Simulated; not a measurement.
**Ta_Hf in HfO2 (P2_1/c), charge 0**

Aim: the structure, spin and electronic states of Ta_Hf in HfO2 (P2_1/c) with charge 0. The model is a cell of 96 host atoms with 1 Hf taken out and 1 Ta put in.

Main program and level: unnamed code; plane-wave PAW DFT, r2SCAN; relaxation and single points of a defect supercell.

## Step 1: The starting structure

The cell holds 96 atoms: 31 Hf, 64 O and 1 Ta. Its edges and angles: a = 10.229 Å, b = 10.363 Å, c = 10.593 Å, α = 90.0°, β = 99.5°, γ = 90.0°. It derives from HfO2 (space group P2_1/c). Nearest the centre at fractional (0.638, 0.521, 0.604): Ta88 at 0.00 Å, O93 at 2.04 Å, O22 at 2.05 Å, O68 at 2.14 Å, O84 at 2.14 Å, O91 at 2.16 Å, O53 at 2.24 Å, O90 at 2.25 Å.

Screening for the image-charge correction: ε∞ = principal values (4.69, 5.07, 5.10), ε0 = principal values (14.94, 18.84, 20.97), from a response run on this crystal (DFPT, PBEsol) at that run's own cell.

The cell's shortest repeat is 10.2 Å.

The run is spin-polarised, with the moment locked to 1 μB.

## Step 2: Relaxing the atoms, r2SCAN

Each atom starts 0.05 Å or so off its site in a random direction. Forces are taken at one point at (¼, ¼, ¼). The electron count is odd, so at least one spin is unpaired; this run locks the moment at 1 μB.

Contents of q0_M1.relax/input.yaml:

```yaml
crystal:
  lattice:
    - [5.1147261, 0.0, 0.00439019]
    - [0.0, 5.18131446, 0.0]
    - [-0.87521973, 0.0, 5.22383692]
  atoms:
    - { symbol: Hf, position: [0.27617736, 0.45817268, 0.70826145] }
    - { symbol: Hf, position: [0.72382264, 0.95817268, 0.79173855] }
    - { symbol: Hf, position: [0.72382264, 0.54182732, 0.29173855] }
    - { symbol: Hf, position: [0.27617736, 0.04182732, 0.20826145] }
    - { symbol: O, position: [0.44799702, 0.74237159, 0.97842199] }
    - { symbol: O, position: [0.55200298, 0.24237159, 0.52157801] }
    - { symbol: O, position: [0.55200298, 0.25762841, 0.02157801] }
    - { symbol: O, position: [0.44799702, 0.75762841, 0.47842199] }
    - { symbol: O, position: [0.06994267, 0.3334755, 0.34426316] }
    - { symbol: O, position: [0.93005733, 0.8334755, 0.15573684] }
    - { symbol: O, position: [0.93005733, 0.6665245, 0.65573684] }
    - { symbol: O, position: [0.06994267, 0.1665245, 0.84426316] }
  supercell: [2, 2, 2]
  defects: [{ substitution: { at: 87, symbol: Ta } }]
basis:
  ecutwfc: 500
  xc_grid: 2
hamiltonian:
  xc: r2scan
  pseudopotentials: { kind: paw, paw: { folder: soft_1 } }
kpoints:
  mp_grid: { grid: [1, 1, 1], shift: [0.25, 0.25, 0.25] }
magnetization:
  spin_polarized: true
  initial_magnetization: 1
  spin_locking: { lock_magnetization: hard }
scf:
  occupations: { method: fixed }
  max_iter: 100
output:
  forces: true
  charged_corrections:
    epsilon: [[5.04, 0.0, 0.14], [0.0, 5.07, 0.0], [0.14, 0.0, 4.75]]
    static_epsilon: [[20.65, 0.0, 1.35], [0.0, 18.84, 0.0], [1.35, 0.0, 15.26]]
relax:
  f_tol: 0.02
  max_steps: 80
  random_displacement: { amplitude: 0.05, seed: 5771 }
checkpoint:
  write: "../q0_M1.relax.run"
  compress: false
  write_wavefunctions: true
  write_every: 100000
```

Run with:

```bash
$ dft run input.yaml --threads 5 --pin off --max-ram 37683MiB --backend cuda --events-out ev --progress --plain --runs-dir out
```

Numbers of over 12 decimals in the logs are rounded to 6 here.

Output:

```text
[... repeated set-up lines and file paths are left out, and long positions are rounded to six places ...]
Warning: This run holds its total moment fixed (magnetization.spin_locking.lock_magnetization: hard) and mixes its density by anderson or broyden (scf.mixing.algorithm, typed or taken by auto). [...]
Engine: dft, x86_64-unknown-linux-gnu
Pseudopotentials: kind: paw
Pseudopotential: Hf, paw, valence charge 26, recommended cutoff 500 eV (meta_gga), soft_1/Hf.paw
Pseudopotential: O, paw, valence charge 6, recommended cutoff 500 eV (meta_gga), soft_1/O.paw
Pseudopotential: Ta, paw, valence charge 13, recommended cutoff 500 eV (meta_gga), soft_1/Ta.paw
Functional definition: r2SCAN
  parameter k0 = 0.174
  parameter k1 = 0.065
  parameter a1 = 4.9479
  exchange = r2scan_x(k0 = k0, k1 = k1, a1 = a1)
  correlation = r2scan_c
device memory: the entry about to start is reckoned to put 11.4 GiB on a device that reports 70.6 GiB free
GPU FFT provider: cuFFT
GPU libraries: cuBLAS 13.8.2, cuFFT 12.4.0, cuSOLVER 12.3.4
Crystal: 96 atoms, lattice volume = 1107.655 Å³
Basis set: ecut = 500 eV, 28081 PW (Γ), exchange–correlation on 150×160×160 points (8 copies of the dense FFT grid, shifted against one another)
Bands: 723, of which v1, the nominal top of the filled ones, is band 602 counted from 1 (601 counted from 0)
Symmetry: 1 space group operations
k-points: 1
Non-local potential: Hf, projectors of the file, l = 0: 3, l = 1: 2, l = 2: 2, l = 3: 3
Non-local potential: O, projectors of the file, l = 0: 2, l = 1: 2, l = 2: 1
Non-local potential: Ta, projectors of the file, l = 0: 3, l = 1: 2, l = 2: 2, l = 3: 1
PAW form: soft (Blöchl's): semilocal exchange-correlation on the pseudo side does not see the compensation charge
PAW frozen core: Hf, regenerated for the run's functional (the file was generated under x = pbe(κ = 0.804, μ = 0.219515), c = pbe(β = 0.066725))
PAW frozen core: O, regenerated for the run's functional (the file was generated under x = pbe(κ = 0.804, μ = 0.219515), c = pbe(β = 0.066725))
PAW frozen core: Ta, regenerated for the run's functional (the file was generated under x = pbe(κ = 0.804, μ = 0.219515), c = pbe(β = 0.066725))
PAW one-centre angular grid: Hf, 974 points (default); XC on 224 Gauss nodes
PAW one-centre angular grid: O, 302 points (default); XC on 160 Gauss nodes
PAW one-centre angular grid: Ta, 590 points (default); XC on 160 Gauss nodes
Initial density: superposition of atomic densities (chi_scale 0.1, normalization cell, long waves kept (reshape's long-wave potential 0.26 eV rms))
Starting moments: Σ|m| = 1 μB on 96 of 96 sites
Initial wavefunctions: pseudopotential atomic-orbital guess
GPU buffer pool allocated for 480000 grid points (all kernels)
GPU transforms: local potential: pruned to the plane-wave sphere, on 75×75×80; band sums: pruned to the plane-wave sphere, on 75×80×80
Functional: x = r2scan, c = r2scan; τ floored in thin density (d = 2e-4 eV/Å³)
SCF iter   1: F=—  HF=-534287.884053 eV  |F-HF|=—  |Δ(HF+E_count)|=         —  Δρ=4.55e-2 (↑4.48e-2 ↓4.55e-2)  dr2=8.69e1  dr2_τ=1.41e0  dr2_m=1.70e-2  M=1.000 μB ∫|m|=1.021 μB  β_m=1.20  ethr=3.10e-3  ⟨swp⟩=4.0  Hψ=3898  notcnv=0  defer=228
preconditioner: auto → Resta (q_TF=auto, 2.766 Å⁻¹)  ε∞=4.5  [insulator: Δε(μ)=0.175 eV  Ē_g=20.092 eV  n_scr=410 (ndim 8)  ℏωp=37.7 eV  f_vac=0.007  ε∞_Penn≈4.5]
spin=Collinear: Resta preconditioning applied to the charge; magnetization (m = ρ↑ − ρ↓) channel mixes plain (no charge-response kernel on spin).
SCF iter   2: F=—  HF=-534277.982359 eV  |F-HF|=—  |Δ(HF+E_count)|=    9.90e0  Δρ=3.11e-2 (↑3.11e-2 ↓3.11e-2)  dr2=4.07e1  dr2_τ=4.54e-1  dr2_m=1.63e-3  M=1.000 μB ∫|m|=1.066 μB  β_m=1.20  ethr=3.10e-3  ⟨swp⟩=2.0  Hψ=2441  notcnv=0  defer=227  κ⁻¹=1.0e0(r=1)
SCF iter   3: F=—  HF=-534275.104833 eV  |F-HF|=—  |Δ(HF+E_count)|=    2.88e0  Δρ=1.61e-2 (↑1.61e-2 ↓1.26e-2)  dr2=8.75e0  dr2_τ=2.17e-1  dr2_m=2.79e-1  M=1.000 μB ∫|m|=1.203 μB  β_m=1.20  ethr=3.10e-3  ⟨swp⟩=4.0  Hψ=3990  notcnv=0  defer=238  κ⁻¹=9.7e-2(r=2)
SCF iter   4: F=—  HF=-534274.949708 eV  |F-HF|=—  |Δ(HF+E_count)|=   1.55e-1  Δρ=9.92e-3 (↑9.92e-3 ↓9.89e-3)  dr2=4.78e0  dr2_τ=4.80e-2  dr2_m=3.45e-3  M=1.000 μB ∫|m|=1.122 μB  β_m=1.20  ethr=7.27e-4  ⟨swp⟩=3.5  Hψ=3233  notcnv=0  defer=239  κ⁻¹=2.7e-2(r=3)
SCF iter   5: F=—  HF=-534274.623186 eV  |F-HF|=—  |Δ(HF+E_count)|=   3.27e-1  Δρ=3.90e-3 (↑3.75e-3 ↓3.90e-3)  dr2=6.26e-1  dr2_τ=9.26e-3  dr2_m=9.66e-3  M=1.000 μB ∫|m|=1.116 μB  β_m=1.20  ethr=3.97e-4  ⟨swp⟩=3.0  Hψ=3427  notcnv=0  defer=237  κ⁻¹=8.1e-3(r=4)
SCF iter   6: F=—  HF=-534274.749852 eV  |F-HF|=—  |Δ(HF+E_count)|=   1.27e-1  Δρ=2.62e-3 (↑2.62e-3 ↓2.58e-3)  dr2=2.06e-1  dr2_τ=3.81e-3  dr2_m=6.27e-4  M=1.000 μB ∫|m|=1.096 μB  β_m=1.20  ethr=5.21e-5  ⟨swp⟩=3.5  Hψ=2622  notcnv=0  defer=239  κ⁻¹=1.1e-3(r=5)
SCF iter   7: F=—  HF=-534274.788203 eV  |F-HF|=—  |Δ(HF+E_count)|=   3.84e-2  Δρ=1.48e-3 (↑1.48e-3 ↓1.47e-3)  dr2=7.81e-2  dr2_τ=1.11e-3  dr2_m=3.46e-4  M=1.000 μB ∫|m|=1.095 μB  β_m=1.20  ethr=1.71e-5  ⟨swp⟩=2.5  Hψ=2356  notcnv=0  defer=239  κ⁻¹=5.8e-4(r=6)
SCF iter   8: F=—  HF=-534274.775643 eV  |F-HF|=—  |Δ(HF+E_count)|=   1.26e-2  Δρ=5.87e-4 (↑5.87e-4 ↓5.02e-4)  dr2=9.01e-3  dr2_τ=1.63e-4  dr2_m=1.69e-4  M=1.000 μB ∫|m|=1.096 μB  β_m=1.20  ethr=6.50e-6  ⟨swp⟩=3.5  Hψ=2424  notcnv=0  defer=239  κ⁻¹=6.1e-5(r=7)
SCF iter   9: F=—  HF=-534274.781557 eV  |F-HF|=—  |Δ(HF+E_count)|=   5.91e-3  Δρ=4.05e-4 (↑4.05e-4 ↓3.84e-4)  dr2=4.47e-3  dr2_τ=6.33e-5  dr2_m=8.45e-6  M=1.000 μB ∫|m|=1.093 μB  β_m=1.20  ethr=7.49e-7  ⟨swp⟩=2.0  Hψ=2652  notcnv=0  defer=239  κ⁻¹=1.8e-5(r=8)
SCF iter  10: F=—  HF=-534274.785196 eV  |F-HF|=—  |Δ(HF+E_count)|=   3.64e-3  Δρ=1.67e-4 (↑1.63e-4 ↓1.67e-4)  dr2=8.82e-4  dr2_τ=1.89e-5  dr2_m=4.94e-5  M=1.000 μB ∫|m|=1.091 μB  β_m=1.20  ethr=3.72e-7  ⟨swp⟩=3.0  Hψ=2421  notcnv=0  defer=239  κ⁻¹=6.6e-6(r=8)
SCF iter  11: F=—  HF=-534274.785513 eV  |F-HF|=—  |Δ(HF+E_count)|=   3.17e-4  Δρ=1.65e-4 (↑1.65e-4 ↓8.62e-5)  dr2=3.17e-4  dr2_τ=9.34e-6  dr2_m=3.47e-5  M=1.000 μB ∫|m|=1.091 μB  β_m=1.20  ethr=7.33e-8  ⟨swp⟩=2.5  Hψ=2417  notcnv=0  defer=239  κ⁻¹=2.3e-5(r=8)
SCF iter  12: F=—  HF=-534274.785579 eV  |F-HF|=—  |Δ(HF+E_count)|=   6.62e-5  Δρ=1.48e-4 (↑1.48e-4 ↓8.28e-5)  dr2=2.69e-4  dr2_τ=6.42e-6  dr2_m=2.01e-5  M=1.000 μB ∫|m|=1.091 μB  β_m=1.20  ethr=2.64e-8  ⟨swp⟩=2.5  Hψ=2413  notcnv=0  defer=239  κ⁻¹=2.4e-6(r=8)
[...]
relax step   3: F+E_penalty+E_count = -534276.87666394 eV  Δ(F+E_penalty+E_count) = -7.337e-1 eV  max|allowed force component| = 5.054e-1 eV/Å  Δτ_max = 0.0553 Å  (8 SCF iters, dr2 threshold 6.38e-5 eV, accepted)
relax step   4: F+E_penalty+E_count = -534276.98354129 eV  Δ(F+E_penalty+E_count) = -1.069e-1 eV  max|allowed force component| = 3.239e-1 eV/Å  Δτ_max = 0.0166 Å  (7 SCF iters, dr2 threshold 5.41e-5 eV, accepted)
relax step   5: F+E_penalty+E_count = -534277.04872257 eV  Δ(F+E_penalty+E_count) = -6.518e-2 eV  max|allowed force component| = 1.326e-1 eV/Å  Δτ_max = 0.0338 Å  (10 SCF iters, dr2 threshold 2.62e-5 eV, accepted)
relax step   6: F+E_penalty+E_count = -534277.05121421 eV  Δ(F+E_penalty+E_count) = -2.492e-3 eV  max|allowed force component| = 6.163e-2 eV/Å  Δτ_max = 0.0101 Å  (8 SCF iters, dr2 threshold 2.95e-6 eV, accepted)
relax step   7: F+E_penalty+E_count = -534277.05153663 eV  Δ(F+E_penalty+E_count) = -3.224e-4 eV  max|allowed force component| = 1.686e-2 eV/Å  Δτ_max = 0.0063 Å  (7 SCF iters, dr2 threshold 6.37e-7 eV, accepted)
iter 1 solved again at ethr=3.20e-11 eV; its pass at ethr=3.10e-3 eV (dr2=3.85e-7 eV) is discarded
SCF iter   1: F=—  HF=-534277.051537 eV  |F-HF|=—  |Δ(HF+E_count)|=         —  Δρ=4.11e-6 (↑4.11e-6 ↓3.60e-6)  dr2=3.85e-7  dr2_τ=3.17e-9  dr2_m=1.31e-9  M=1.000 μB ∫|m|=1.088 μB  β_m=1.20  ethr=3.20e-11  ⟨swp⟩=1.0  Hψ=3774  notcnv=0  defer=235
SCF iter   2: F=—  HF=-534277.051537 eV  |F-HF|=—  |Δ(HF+E_count)|=   2.64e-8  Δρ=3.06e-6 (↑3.06e-6 ↓2.97e-6)  dr2=2.44e-7  dr2_τ=1.94e-9  dr2_m=6.55e-11  M=1.000 μB ∫|m|=1.088 μB  β_m=1.20  ethr=3.20e-11  ⟨swp⟩=2.0  Hψ=1848  notcnv=0  defer=235  κ⁻¹=1.0e0(r=1)
SCF iter   3: F=—  HF=-534277.051537 eV  |F-HF|=—  |Δ(HF+E_count)|=   5.20e-8  Δρ=1.22e-6 (↑1.22e-6 ↓6.02e-7)  dr2=1.60e-8  dr2_τ=1.75e-9  dr2_m=3.41e-9  M=1.000 μB ∫|m|=1.088 μB  β_m=1.20  ethr=8.31e-12  ⟨swp⟩=2.5  Hψ=4419  notcnv=0  κ⁻¹=7.4e-3(r=2)
SCF iter   4: F=—  HF=-534277.051537 eV  |F-HF|=—  |Δ(HF+E_count)|=   1.28e-8  Δρ=1.07e-6 (↑1.07e-6 ↓5.13e-7)  dr2=1.48e-8  dr2_τ=3.86e-10  dr2_m=1.48e-9  M=1.000 μB ∫|m|=1.088 μB  β_m=1.20  ethr=1.33e-12  ⟨swp⟩=3.5  Hψ=3295  notcnv=0  κ⁻¹=7.4e-3(r=3)
SCF iter   5: F=-534277.051537 eV  HF=-534277.051537 eV  |F-HF|=1.40e-9  |Δ(HF+E_count)|=   1.86e-9  Δρ=7.48e-7 (↑7.48e-7 ↓4.81e-7)  dr2=1.16e-8  dr2_τ=1.51e-10  dr2_m=3.51e-10  M=1.000 μB ∫|m|=1.088 μB  ethr=1.23e-12  ⟨swp⟩=3.5  Hψ=3698  notcnv=0
SCF 8 converged in 5 iterations: F = -534277.051537 eV  dr2 = 1.16e-8
relax step   8: F+E_penalty+E_count = -534277.05153665 eV  Δ(F+E_penalty+E_count) = -1.874e-8 eV  max|allowed force component| = 1.687e-2 eV/Å  Δτ_max = 0.0000 Å  (5 SCF iters, accepted)
NSCF: frozen V_eff on 1 k-points
the band table was solved once a step of the walk had ended and its energy, with any forces and stress, was formed, with the checks that follow a solve (6127 applications of the Hamiltonian). They found nothing against the state; [...]
iter 1 solved again at ethr=1.00e-12 eV; its pass at ethr=3.10e-3 eV (dr2=1.18e-8 eV) is discarded
SCF iter   1: F=—  HF=-534277.051537 eV  |F-HF|=—  |Δ(HF+E_count)|=         —  Δρ=7.49e-7 (↑7.49e-7 ↓4.81e-7)  dr2=1.16e-8  dr2_τ=1.51e-10  dr2_m=3.53e-10  M=1.000 μB ∫|m|=1.088 μB  β_m=1.20  ethr=1.00e-12  ⟨swp⟩=2.0  Hψ=5217  notcnv=0
SCF iter   2: F=-534277.051537 eV  HF=-534277.051537 eV  |F-HF|=1.16e-10  |Δ(HF+E_count)|=   1.86e-9  Δρ=6.61e-7 (↑6.61e-7 ↓4.68e-7)  dr2=9.66e-9  dr2_τ=8.59e-11  dr2_m=1.45e-10  M=1.000 μB ∫|m|=1.088 μB  ethr=1.00e-12  ⟨swp⟩=3.0  Hψ=3229  notcnv=0
SCF 9 converged in 2 iterations: F = -534277.051537 eV  dr2 = 9.66e-9
NSCF: frozen V_eff on 1 k-points
the band table was solved once a step of the walk had ended and its energy, with any forces and stress, was formed, with the checks that follow a solve (4506 applications of the Hamiltonian). They found nothing against the state; [...]
SCF converged after 2 iterations
Stability not checked: this state was not tested for a lower state beside it, because the mixer in use, unlike msr1, does not test its closes by its own steps (another_mixer; see scf.mixing.algorithm and scf.lower_state_search)
Magnetization: 1.0000 μB (602.0000 up, 601.0000 down)
Absolute magnetization: 1.0970 μB (∫|ρ↑−ρ↓|, with the PAW one-centre terms)
Spin contamination: 0.0029 ħ² per cell (⟨S²⟩ above its minimum at these occupations)
Per-site moments (μB) at R_I (Å): [(0.000428535, 0.842137), (0.000819914, 0.839590), (4.952718991105842e-5, 0.841016), [... 93 left out ...]
Free energy (F): -534277.051537 eV
Harris-Foulkes:  -534277.051537 eV  (|F-HF|=1.16e-10)
Internal energy: -534277.051537 eV  (E = F + TS)
E sigma→0 (E₀):  -534277.051537 eV
Fermi energy:    16.362999 (↑ 16.362999, ↓ 12.434954) eV
--- Per-component energies (eV) ---
  E_band       = -2388.250841
  E_kinetic    = 23844.747740
  E_local      = -231903.510359  (includes V_loc(G=0)·N_el)
  E_nonlocal   = 5201.680127
  E_hartree    = 110119.049576
  E_xc         = -12683.760819
  E_vxc        = -15523.308698  (∫ρ·V_xc dr)
  E_paw        = -258312.651636  (= ΣΔE_a)
  E_vpaw       = -5105.107402  (= ΣTr[D̂ρ^β])
  E_aug_tail   = 0.020133  (compensation charges beyond the density's cutoff)
  E_vtau       = 859.129354  (kinetic-family band-sum trace: ∫τ·v_τ [+ j·A + Jᵃ·Aᵃ] dr)
  E_ewald      = -170549.793707
  E_core_change = 7.167408  (= ΣΔE_core)
  E_smearing   = -0.000000  (= −TS)
  E_closure    = 0.000000  (closes the sum)
  Σ components = -534277.051537   (vs F -534277.051537, Δ=0.00e0)
--- Forces (eV/Å), atoms counted from 1 ---
  atom   1  Hf     0.00036301     0.00130033    -0.00085926
  atom   2  Hf    -0.00480635    -0.00467470    -0.00740161
  [... 19 atoms left out ...]
  atom  22  O     -0.01686347    -0.00435119     0.00545902
  [... 30 atoms left out ...]
  atom  53  O      0.00174996     0.00405201     0.00023787
  [... 14 atoms left out ...]
  atom  68  O     -0.00157837    -0.01186044     0.01194459
  [... 15 atoms left out ...]
  atom  84  O      0.00421826     0.00118023    -0.00223194
  atom  85  Hf     0.00202693    -0.00316623    -0.00091477
  [... 2 atoms left out ...]
  atom  88  Ta    -0.01393388     0.00407033    -0.00143558
  [... 1 atom left out ...]
  atom  90  O     -0.00090635     0.00445360     0.00532235
  atom  91  O      0.01050533     0.00660403    -0.01091936
  [... 1 atom left out ...]
  atom  93  O      0.00540496    -0.01030718     0.00292818
  [... 3 atoms left out ...]
  max |Σ_I F_I| component: 2.40e-3 eV/Å
--- Band table (eV) ---
  k-point 0 ↑: bands = ["-55.8885", "-49.4774", "-49.4495", "-49.4444", [... 715 left out ...] "21.7420", "21.7499", "21.7742", "21.7881"]
  k-point 0 ↓: bands = ["-55.5452", "-49.4764", "-49.4458", "-49.4428", [... 715 left out ...] "21.7537", "21.7578", "21.7808", "21.7955"]
--- Relaxed structure (8 steps of the walk, 8 accepted, 0 SCFs on fresh bases) ---
  F+E_penalty+E_count = -534277.05153665 eV   max|allowed force component| = 1.687e-2 eV/Å
  atoms:
    - { symbol: Hf, position: [0.138637, 0.228692, 0.353809] }
    - { symbol: Hf, position: [0.363112, 0.478076, 0.396495] }
    [... 19 atoms left out ...]
    - { symbol: O, position: [0.470408, 0.413878, 0.577568] }
    [... 30 atoms left out ...]
    - { symbol: O, position: [0.721860, 0.372405, 0.488563] }
    [... 14 atoms left out ...]
    - { symbol: O, position: [0.717352, 0.379195, 0.738716] }
    [... 15 atoms left out ...]
    - { symbol: O, position: [0.539910, 0.580337, 0.425460] }
    - { symbol: Hf, position: [0.638173, 0.728412, 0.854491] }
    [... 2 atoms left out ...]
    - { symbol: Ta, position: [0.639558, 0.522058, 0.602299] }
    [... 1 atom left out ...]
    - { symbol: O, position: [0.774198, 0.620321, 0.758757] }
    - { symbol: O, position: [0.776803, 0.627736, 0.509630] }
    [... 1 atom left out ...]
    - { symbol: O, position: [0.536910, 0.663157, 0.672281] }
    [... 3 atoms left out ...]
```

Wall time 34 s (1 × NVIDIA H100 80GB HBM3 with 5 threads of AMD EPYC 7R13 (Zen 3), shared host); peak memory 4.3 GiB.

The steps of the relaxation:

| step | energy less that of the first step (eV) | largest force component (eV/Å) |
| --- | --- | --- |
| 1 | 0.0000 | 2.1966 |
| 2 | -1.3572 | 1.0107 |
| 3 | -2.0910 | 0.5054 |
| 4 | -2.1979 | 0.3239 |
| 5 | -2.2630 | 0.1326 |
| 6 | -2.2655 | 0.0616 |
| 7 | -2.2658 | 0.0169 |
| 8 | -2.2658 | 0.0169 |

The atoms that moved most (Å, from the sites as typed, ahead of the random displacement, the mean shift of all atoms taken out):

| atom | dx | dy | dz | length |
| --- | --- | --- | --- | --- |
| O68 | -0.069 | 0.009 | -0.002 | 0.069 |
| O84 | 0.043 | -0.025 | 0.038 | 0.063 |
| O22 | 0.054 | -0.025 | 0.000 | 0.059 |
| Hf63 | -0.025 | 0.036 | -0.005 | 0.045 |
| O93 | 0.018 | -0.032 | 0.005 | 0.037 |
| O69 | -0.014 | -0.025 | 0.014 | 0.032 |
| Ta88 | 0.017 | 0.017 | -0.016 | 0.029 |
| O53 | -0.022 | 0.018 | -0.004 | 0.029 |

The largest force component ends at 0.0169 eV/Å, within the tolerance of 0.02 eV/Å. The energy fell by 2.27 eV, counted from the randomly displaced start.

Neighbours of Ta88 at the end:

| atom | distance (Å) |
| --- | --- |
| O93 | 2.011 |
| O22 | 2.042 |
| O84 | 2.070 |
| O68 | 2.130 |
| O91 | 2.142 |
| O53 | 2.213 |
| O90 | 2.220 |
| Hf2 | 3.306 |

(Continued in part 2 of 2.)

[Logs are printed without paths, hosts, clocks, repeated set-up lines and the standing remarks that a program may print on its own settings, such as how far it seeks lower states.]

[Hosts, paths, dates, database ids (printed as entryN), source tags and the programs' standing remarks are cut or masked in the printed files.]

[A defect's name tells the site on which it was built; relaxed atoms can leave that site.]

[For some hosts the program warned that the k-mesh of the response run may be too coarse for force constants and the static dielectric constant; such warnings are not shown here.]
